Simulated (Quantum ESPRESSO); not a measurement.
# SrO (Fm-3m): phonons by level of theory, part 2 of 4

Wanted: the same phonon run on SrO (Fm-3m) at several levels.

Quantum ESPRESSO 7.5; DFT LDA, scalar-relativistic, plane waves, PseudoDojo norm-conserving pseudopotentials.

So far. Step 2 (A probe with smearing): A gap of 3.2 eV opens on this mesh, so the crystal is taken as an insulator; the start stands at -4.0 GPa. Step 4 (Self-consistent run for the response): The cell stands at -0.027 GPa, close enough for phonons.

The database entry behind the starting cell differs from later determinations by our own check (about 0.5 % short), so it need not match the best structure at ambient conditions.

## 5. Zone-centre response

At q = 0 one unit cell holds all displacements; symmetry groups them into irreducible representations that are solved one by one. The response to a field gives ε∞ and the Born charges, which polar modes need.

The input, ph.in:

```
phonons
&inputph
   prefix = 'x'
   outdir = './tmp'
   fildyn = 'g.dyn'
   tr2_ph = 1.0d-18
   epsil = .true.
/
0.000000000000 0.000000000000 0.000000000000
```

Started as:

```
> OMP_NUM_THREADS=1 mpirun -n 4 ph.x -nk 4 -in ph.in > ph.out
```

Output:

```text
[banners, grids, parts of the stress and lines that vanish by symmetry left out]
[banner, memory and clock lines left out]
Program PHONON v.7.5

     ./tmp/x.save/

     IMPORTANT: XC functional enforced from input :
     Exchange-correlation= PW
                           (   1   4   0   0   0   0   0)
     Any further DFT definition will be discarded
     Please, verify this is what you really want

     G-vector sticks info

     Reading collected, re-writing distributed wavefunctions in ./tmp/

     Number and degeneracy of irreps per q-point
       N         xq(1)         xq(2)         xq(3)   N irreps
       1   0.000000000   0.000000000   0.000000000       2
        3   3

     Calculation of q =    0.0000000   0.0000000   0.0000000

     phonons

     bravais-lattice index     =            0
     lattice parameter (alat)  =       6.7628  a.u.
     unit-cell volume          =     218.7046 (a.u.)^3
     number of atoms/cell      =            2
     number of atomic types    =            2
     kinetic-energy cut-off    =      84.0000  Ry
     charge density cut-off    =     336.0000  Ry
     convergence threshold     =      1.0E-18
     beta                      =       0.7000
     number of iterations used =            4
     Exchange-correlation= PW
                           (   1   4   0   0   0   0   0)

     celldm(1)=    6.76277  celldm(2)=    0.00000  celldm(3)=    0.00000
     celldm(4)=    0.00000  celldm(5)=    0.00000  celldm(6)=    0.00000

     crystal axes: (cart. coord. in units of alat)
               a(1) = (  0.0000  0.7071  0.7071 )
               a(2) = (  0.7071  0.0000  0.7071 )
               a(3) = (  0.7071  0.7071  0.0000 )

     reciprocal axes: (cart. coord. in units 2 pi/alat)
               b(1) = ( -0.7071  0.7071  0.7071 )
               b(2) = (  0.7071 -0.7071  0.7071 )
               b(3) = (  0.7071  0.7071 -0.7071 )

     Atoms inside the unit cell:

     Cartesian axes

     site n.  atom      mass           positions (alat units)
        1  Sr     87.6200   tau(    1) = (    0.70711    0.70711    0.70711  )
        2  O      15.9990   tau(    2) = (    0.00000    0.00000    0.00000  )

     Computing dynamical matrix for
                    q = (   0.0000000   0.0000000   0.0000000 )

     49 Sym.Ops. (with q -> -q+G )

     G cutoff =  389.2496  (  22659 G-vectors)     FFT grid: ( 40, 40, 40)
     number of k points=    16
                       cart. coord. in units 2pi/alat
        k(    1) = (   0.0000000   0.0000000   0.0000000), wk =   0.0092593
        k(    2) = (   0.1178511   0.1178511  -0.1178511), wk =   0.0740741
        k(    3) = (   0.2357023   0.2357023  -0.2357023), wk =   0.0740741
        [... further k-points left out ...]

     PseudoPot. # 1 for Sr read from file:
     ./pseudo/Sr.upf
     Pseudo is Norm-conserving + core correction, Zval = 10.0
     Using radial grid of 1812 points,  6 beta functions with:
                l(1) =   0
                l(2) =   0
                l(3) =   1
                l(4) =   1
                l(5) =   2
                l(6) =   2

     PseudoPot. # 2 for O  read from file:
     ./pseudo/O.upf
     Pseudo is Norm-conserving + core correction, Zval =  6.0
     Using radial grid of  926 points,  5 beta functions with:
                l(1) =   0
                l(2) =   0
                l(3) =   1
                l(4) =   1
                l(5) =   2

     Mode symmetry, O_h (m-3m)  point group:

     Electric field:
     Dielectric constant
     Born effective charges as d Force / d E

     Atomic displacements:
     There are    2 irreducible representations

     Representation     1      3 modes -  To be done

     Representation     2      3 modes -  To be done

     Alpha used in Ewald sum =   2.8000

     Electric Fields Calculation

      iter #   1   av.it.:   6.8
      thresh= 1.000E-02 alpha_mix =  0.700 |ddv_scf|^2 =  4.971E-08

      iter #   2   av.it.:  12.1
      thresh= 2.230E-05 alpha_mix =  0.700 |ddv_scf|^2 =  2.921E-09

      iter #   3   av.it.:  12.1
      thresh= 5.404E-06 alpha_mix =  0.700 |ddv_scf|^2 =  7.275E-11

      iter #   4   av.it.:  12.2
      thresh= 8.529E-07 alpha_mix =  0.700 |ddv_scf|^2 =  2.321E-12

      iter #   5   av.it.:  11.7
      thresh= 1.523E-07 alpha_mix =  0.700 |ddv_scf|^2 =  6.722E-14

      iter #   6   av.it.:  12.0
      thresh= 2.593E-08 alpha_mix =  0.700 |ddv_scf|^2 =  2.200E-16

      iter #   7   av.it.:  12.0
      thresh= 1.483E-09 alpha_mix =  0.700 |ddv_scf|^2 =  1.041E-17

      iter #   8   av.it.:  12.2
      thresh= 3.226E-10 alpha_mix =  0.700 |ddv_scf|^2 =  8.274E-21

     End of electric fields calculation

          Dielectric constant in cartesian axis

          (       3.876848138      -0.000000000      -0.000000000 )
          (      -0.000000000       3.876848138       0.000000000 )
          (      -0.000000000       0.000000000       3.876848138 )

          Effective charges (d Force / dE) in cartesian axis without acoustic sum rule applied (asr)

           atom    1  Sr    Mean Z*:        2.47779
      Ex  (        2.47779        0.00000        0.00000 )
      Ey  (        0.00000        2.47779        0.00000 )
      Ez  (        0.00000        0.00000        2.47779 )
           atom    2  O     Mean Z*:       -2.48137
      Ex  (       -2.48137       -0.00000       -0.00000 )
      Ey  (       -0.00000       -2.48137       -0.00000 )
      Ez  (       -0.00000       -0.00000       -2.48137 )

          Effective charges Sum: Mean:       -0.00358
             -0.00358        0.00000        0.00000
              0.00000       -0.00358       -0.00000
             -0.00000       -0.00000       -0.00358

          Effective charges (d Force / dE) in cartesian axis with asr applied:
           atom    1  Sr    Mean Z*:        2.47958
      E*x (        2.47958        0.00000        0.00000 )
      E*y (        0.00000        2.47958        0.00000 )
      E*z (        0.00000        0.00000        2.47958 )
           atom    2  O     Mean Z*:       -2.47958
      E*x (       -2.47958       -0.00000       -0.00000 )
      E*y (       -0.00000       -2.47958       -0.00000 )
      E*z (       -0.00000       -0.00000       -2.47958 )

     Representation #   1 modes #   1   2   3

     Self-consistent Calculation

      iter #   1   av.it.:   6.9
      thresh= 1.000E-02 alpha_mix =  0.700 |ddv_scf|^2 =  7.086E-07

      iter #   2   av.it.:  12.4
      thresh= 8.418E-05 alpha_mix =  0.700 |ddv_scf|^2 =  1.770E-08

      iter #   3   av.it.:  12.6
      thresh= 1.330E-05 alpha_mix =  0.700 |ddv_scf|^2 =  3.152E-10

      iter #   4   av.it.:  12.4
      thresh= 1.775E-06 alpha_mix =  0.700 |ddv_scf|^2 =  8.129E-12

      iter #   5   av.it.:  12.6
      thresh= 2.851E-07 alpha_mix =  0.700 |ddv_scf|^2 =  1.322E-13

      iter #   6   av.it.:  12.2
      thresh= 3.635E-08 alpha_mix =  0.700 |ddv_scf|^2 =  2.295E-16

[...]
End of self-consistent calculation

     Convergence has been achieved

     Representation #   2 modes #   4   5   6

     Self-consistent Calculation

[...]
iter #   2   av.it.:  12.6
      thresh= 7.360E-05 alpha_mix =  0.700 |ddv_scf|^2 =  3.617E-08

      iter #   3   av.it.:  12.6
      thresh= 1.902E-05 alpha_mix =  0.700 |ddv_scf|^2 =  5.143E-10

      iter #   4   av.it.:  12.4
      thresh= 2.268E-06 alpha_mix =  0.700 |ddv_scf|^2 =  5.914E-13

      iter #   5   av.it.:  12.5
      thresh= 7.690E-08 alpha_mix =  0.700 |ddv_scf|^2 =  1.143E-14

      iter #   6   av.it.:  12.6
      thresh= 1.069E-08 alpha_mix =  0.700 |ddv_scf|^2 =  2.365E-16

      iter #   7   av.it.:  12.7
      thresh= 1.538E-09 alpha_mix =  0.700 |ddv_scf|^2 =  5.519E-18

      iter #   8   av.it.:  12.6
      thresh= 2.349E-10 alpha_mix =  0.700 |ddv_scf|^2 =  3.945E-20

     End of self-consistent calculation

     Convergence has been achieved

     Number of q in the star =    1
     List of q in the star:
          1   0.000000000   0.000000000   0.000000000

          Dielectric constant in cartesian axis

          (       3.876848138      -0.000000000      -0.000000000 )
          (      -0.000000000       3.876848138       0.000000000 )
          (      -0.000000000       0.000000000       3.876848138 )

          Effective charges (d Force / dE) in cartesian axis without acoustic sum rule applied (asr)

           atom    1  Sr    Mean Z*:        2.47779
      Ex  (        2.47779        0.00000        0.00000 )
      Ey  (        0.00000        2.47779        0.00000 )
      Ez  (        0.00000        0.00000        2.47779 )
           atom    2  O     Mean Z*:       -2.48137
      Ex  (       -2.48137       -0.00000       -0.00000 )
      Ey  (       -0.00000       -2.48137       -0.00000 )
      Ez  (       -0.00000       -0.00000       -2.48137 )

          Effective charges Sum: Mean:       -0.00358
             -0.00358        0.00000        0.00000
              0.00000       -0.00358       -0.00000
             -0.00000       -0.00000       -0.00358

          Effective charges (d Force / dE) in cartesian axis with asr applied:
           atom    1  Sr    Mean Z*:        2.47958
      E*x (        2.47958        0.00000        0.00000 )
      E*y (        0.00000        2.47958        0.00000 )
      E*z (        0.00000        0.00000        2.47958 )
           atom    2  O     Mean Z*:       -2.47958
      E*x (       -2.47958       -0.00000       -0.00000 )
      E*y (       -0.00000       -2.47958       -0.00000 )
      E*z (       -0.00000       -0.00000       -2.47958 )

     Diagonalizing the dynamical matrix

     q = (    0.000000000   0.000000000   0.000000000 )

 **************************************************************************
     freq (    1) =       0.025676 [THz] =       0.856449 [cm-1]
     freq (    2) =       0.025676 [THz] =       0.856449 [cm-1]
     freq (    3) =       0.025676 [THz] =       0.856449 [cm-1]
     freq (    4) =       6.488066 [THz] =     216.418582 [cm-1]
     freq (    5) =       6.488066 [THz] =     216.418582 [cm-1]
     freq (    6) =       6.488066 [THz] =     216.418582 [cm-1]
 **************************************************************************

     Mode symmetry, O_h (m-3m)  point group:

     freq (   1-   3) =          0.9  [cm-1]   --> T_1u G_15  G_4- I
     freq (   4-   6) =        216.4  [cm-1]   --> T_1u G_15  G_4- I
```

It took 55 s on 4 MPI ranks of Intel Xeon at 2.70GHz, shared host.

Read from the output:

| Property | Result |
| --- | --- |
| miss of the charge sum rule | 0.003580 e |
| largest acoustic frequency at the zone centre before the sum rule | 0.86 cm⁻¹ |
| highest optical zone-centre mode (no LO-TO term) | 216.4 cm⁻¹ |
| lowest optical zone-centre mode | 216.4 cm⁻¹ |
| mean high-frequency dielectric constant | 3.877 |
| largest Born charge in size (third of the trace) | 2.481 e |

Born charge (rows field, columns displacement), before the sum rule (e), principal values of the symmetric part by kind of site:

| atom | atoms with these values | low | middle | high | mean |
| --- | --- | --- | --- | --- | --- |
| Sr1 | 1 | 2.48 | 2.48 | 2.48 | 2.48 |
| O2 | 1 | -2.48 | -2.48 | -2.48 | -2.48 |

In full for Sr1:

```
2.48 0.00 0.00
0.00 2.48 0.00
0.00 0.00 2.48
```

High-frequency dielectric tensor:

```
3.88 0.00 0.00
0.00 3.88 0.00
0.00 0.00 3.88
```

The acoustic modes at Γ come out as far as 0.9 cm⁻¹ from zero, where they should vanish, a small numerical error; the Born charges miss their sum rule by 0.0036 e, which is good.

## 6. Modes with the sum rule

A rigid shift of the crystal must cost nothing, but grids and finite bases break this; the acoustic sum rule is imposed before the matrix is diagonalised again. With Born charges the intensities follow, and the static dielectric tensor.

The input, dynmat.in:

```
&input
   fildyn = 'g.dyn'
   asr = 'simple'
   fileig = 'dynmat.eig'
   lperm = .true.
/
```

Started as:

```
> dynmat.x -in dynmat.in > dynmat.out
```

Output:

```text
[banner, memory and clock lines left out]
Program DYNMAT v.7.5

     Reading Dynamical Matrix from file g.dyn
     ...Force constants read
     ...epsilon and Z* read
     A direction for q was not specified:TO-LO splitting will be absent

     Polarizability (A^3 units)
     multiply by 0.510478 for Clausius-Mossotti correction
         7.419393   -0.000000   -0.000000
        -0.000000    7.419393    0.000000
        -0.000000    0.000000    7.419393

     IR activities are in (D/A)^2/amu units

# mode   [cm-1]    [THz]      IR
    1     -0.00   -0.0000    0.0000
    2      0.00    0.0000    0.0000
    3      0.00    0.0000    0.0000
    4    216.41    6.4877   10.4850
    5    216.41    6.4877   10.4850
    6    216.41    6.4877   10.4850

Electronic dielectric permittivity tensor (relative, adimensional)
         3.876848   -0.000000   -0.000000
        -0.000000    3.876848    0.000000
        -0.000000    0.000000    3.876848

 ... with zone-center polar mode contributions
        18.610564    0.000000    0.000000
         0.000000   18.610564    0.000000
         0.000000    0.000000   18.610564
```

Run time: 0.72 s. Hardware: 1 thread.

Read from the output:

| Item | Value |
| --- | --- |
| mean static dielectric constant | 18.61 |

Unit eigenvectors of the mass-weighted matrix after the sum rule; no LO-TO term. Modes at Γ, with each element's share of the kinetic energy:

| mode | frequency (cm⁻¹) | symmetry | Sr % | O % |
| --- | --- | --- | --- | --- |
| 1 | 0.0 | acoustic | 85 | 15 |
| 2 | 0.0 | acoustic | 85 | 15 |
| 3 | 0.0 | acoustic | 85 | 15 |
| 4 | 216.4 | T1u | 15 | 85 |
| 5 | 216.4 | T1u | 15 | 85 |
| 6 | 216.4 | T1u | 15 | 85 |

Displacements in mode 6 (216.4 cm⁻¹), the largest set to 1:
```
Sr1  0.00  0.07 -0.18
O2   0.00 -0.36  1.00
```

Degenerate modes summed, no LO-TO term. Infrared lines, with heights relative to the strongest:

| position (cm⁻¹) | lines merged | label | IR intensity, relative |
| --- | --- | --- | --- |
| 216 | 3 | T1u | 100 |

Static dielectric tensor (ions relaxed, fixed cell):

```
18.61  0.00  0.00
 0.00 18.61  0.00
 0.00  0.00 18.61
```

The rule moves no optical mode by more than 0.1 cm⁻¹.

## 7. The LO-TO splitting (1 0 0)

A longitudinal polar mode sets up a macroscopic field that stiffens it; the term hangs on the direction from which q goes to zero.

The input, dynmat.in:

```
&input
   fildyn = 'g.dyn'
   asr = 'simple'
   fileig = 'dynmat.eig'
   q(1) = 1.0
   q(2) = 0.0
   q(3) = 0.0
/
```

Started as:

```
> dynmat.x -in dynmat.in > dynmat.out
```

Output:

```text
[banner, memory and clock lines left out]
Program DYNMAT v.7.5

     Reading Dynamical Matrix from file g.dyn
     ...Force constants read
     ...epsilon and Z* read

     Polarizability (A^3 units)
     multiply by 0.510478 for Clausius-Mossotti correction
         7.419393   -0.000000   -0.000000
        -0.000000    7.419393    0.000000
        -0.000000    0.000000    7.419393

     IR activities are in (D/A)^2/amu units

# mode   [cm-1]    [THz]      IR
    1     -0.00   -0.0000    0.0000
    2      0.00    0.0000    0.0000
    3      0.00    0.0000    0.0000
    4    216.41    6.4877   10.4850
    5    216.41    6.4877   10.4850
    6    474.15   14.2146   10.4850
```

Wall time 0.7 s (1 thread).

This step gave:

```
highest mode moved by the LO-TO term : 474.1 cm⁻¹
```

Zone-centre frequencies as printed; negative means imaginary. Modes:

| mode | frequency (cm⁻¹) |
| --- | --- |
| 1 | 0 |
| 2 | 0 |
| 3 | 0 |
| 4 | 216.4 |
| 5 | 216.4 |
| 6 | 474.1 |

The field moves one mode, from 216 to 474 cm⁻¹; the others stay.

## 8. Relaxing the cell and atoms, PBE, PseudoDojo NC

Each level has its own equilibrium cell, and frequencies belong to that cell.

The potential files change with the level, under the same file names as before.

This step: DFT PBE, scalar-relativistic, plane waves, PseudoDojo norm-conserving pseudopotentials (Quantum ESPRESSO 7.5).

The input, relax.in:

```
&control
   calculation = 'vc-relax'
   prefix = 'x'
   outdir = './tmp'
   pseudo_dir = './pseudo'
   tprnfor = .true.
   tstress = .true.
   forc_conv_thr = 2.0d-05
   etot_conv_thr = 1.0d-07
   nstep = 40
/
&system
   ibrav = 0
   nat = 2
   ntyp = 2
   ecutwfc = 101
   occupations = 'fixed'
   nbnd = 10
/
&electrons
   conv_thr = 1.0d-11
   mixing_beta = 0.7
   electron_maxstep = 100
/
&ions
/
&cell
   press_conv_thr = 0.2
/
ATOMIC_SPECIES
 Sr     87.6200  Sr.upf
 O      15.9990  O.upf
CELL_PARAMETERS angstrom
     0.000000000    2.530523872    2.530523872
     2.530523872    0.000000000    2.530523872
     2.530523872    2.530523872    0.000000000
ATOMIC_POSITIONS crystal
 Sr     0.500000000   0.500000000   0.500000000
 O      0.000000000   0.000000000   0.000000000
K_POINTS automatic
 6 6 6 0 0 0
```

Started as:

```
> OMP_NUM_THREADS=1 mpirun -n 4 pw.x -nk 4 -in relax.in > relax.out
```

Output:

```text
[banners, grids, parts of the stress and lines that vanish by symmetry left out]
[banner, memory and clock lines left out]
Program PWSCF v.7.5

[...]
kinetic-energy cutoff     =     101.0000  Ry
     charge density cutoff     =     404.0000  Ry
     scf convergence threshold =      1.0E-11
[...]
energy convergence thresh.=      1.0E-07
     force convergence thresh. =      2.0E-05
     press convergence thresh. =      2.0E-01
     Exchange-correlation= PBE
                           (   1   4   3   4   0   0   0)
[...]
48 Sym. Ops., with inversion, found
[...]
number of k points=    16
[...]
End of self-consistent calculation
[...]
highest occupied, lowest unoccupied level (ev):     8.5735   11.8681
!    total energy              =    -101.77924774 Ry
[...]
convergence has been achieved in  13 iterations
[...]
kinetic-energy cutoff     =     101.0000  Ry
     charge density cutoff     =     404.0000  Ry
     scf convergence threshold =      1.0E-13
[...]
press convergence thresh. =      2.0E-01
     Exchange-correlation= PBE
                           (   1   4   3   4   0   0   0)
[...]
48 Sym. Ops., with inversion, found
[...]
number of k points=    16
[...]
End of self-consistent calculation
[...]
highest occupied, lowest unoccupied level (ev):     7.7228   11.0556
!    total energy              =    -101.78346136 Ry
[...]
convergence has been achieved in  14 iterations
[...]
atom    1 type  1   force =     0.00000000   -0.00000000   -0.00000000
     atom    2 type  2   force =     0.00000000    0.00000000    0.00000000
     Total force =     0.000000     Total SCF correction =     0.000000
[...]
total   stress  (Ry/bohr**3)                   (kbar)     P=       -0.01
[...]
XML data file, charge density, pseudopotentials, collected wavefunctions
```

It took 35 s on 4 MPI ranks; 2.3 min of CPU time.

Relaxation path:

| step | energy less that of the first step (eV) | largest force (eV/Å) | pressure (GPa) | volume (Å³) |
| --- | --- | --- | --- | --- |
| 1 | 0.0000 | 0.0000 | 7.67 | 32.41 |
| 2 | -0.0440 | 0.0000 | 3.45 | 33.69 |
| 3 | -0.0571 | 0.0000 | 0.39 | 34.82 |
| 4 | -0.0573 | 0.0000 | 0.02 | 34.97 |
| 5 | -0.0573 | 0.0000 | 0.00 | 34.98 |
| 6 | -0.0573 | 0.0000 | 0.00 | 34.98 |

| conventional cell, symmetrised | before | after | change |
| --- | --- | --- | --- |
| a (Å) | 5.061 | 5.191 | +2.6 % |
| b (Å) | 5.061 | 5.191 | +2.6 % |
| c (Å) | 5.061 | 5.191 | +2.6 % |
| volume (Å³/atom) | 16.20 | 17.49 | +7.9 % |

Final coordinates:

```cif
data_structure
_symmetry_space_group_name_H-M 'P 1'
_symmetry_Int_Tables_number 1
_cell_length_a 3.6708
_cell_length_b 3.6708
_cell_length_c 3.6708
_cell_angle_alpha 60.000
_cell_angle_beta 60.000
_cell_angle_gamma 60.000
_cell_volume 34.98
loop_
_atom_site_label
_atom_site_type_symbol
_atom_site_fract_x
_atom_site_fract_y
_atom_site_fract_z
_atom_site_occupancy
Sr1 Sr 0.50000 0.50000 0.50000 1
O2 O 0.00000 0.00000 0.00000 1
```

This step gave:

```
volume per atom   : 17.49 Å³
pressure          : -0.001 GPa
gap on the k-mesh : 3.333 eV
```

The volume changes by +7.9 % from the cell with which this run began.

(Part 2 of 4 ends here.)

[Host names and launcher messages were left out of these logs when they were recorded.]

[Logs are printed without paths, hosts, clocks, repeated set-up lines and the standing remarks that a program may print on its own settings, such as how far it seeks lower states.]

[Hosts, paths, dates, database ids (printed as entryN), source tags and the programs' standing remarks are cut or masked in the printed files.]
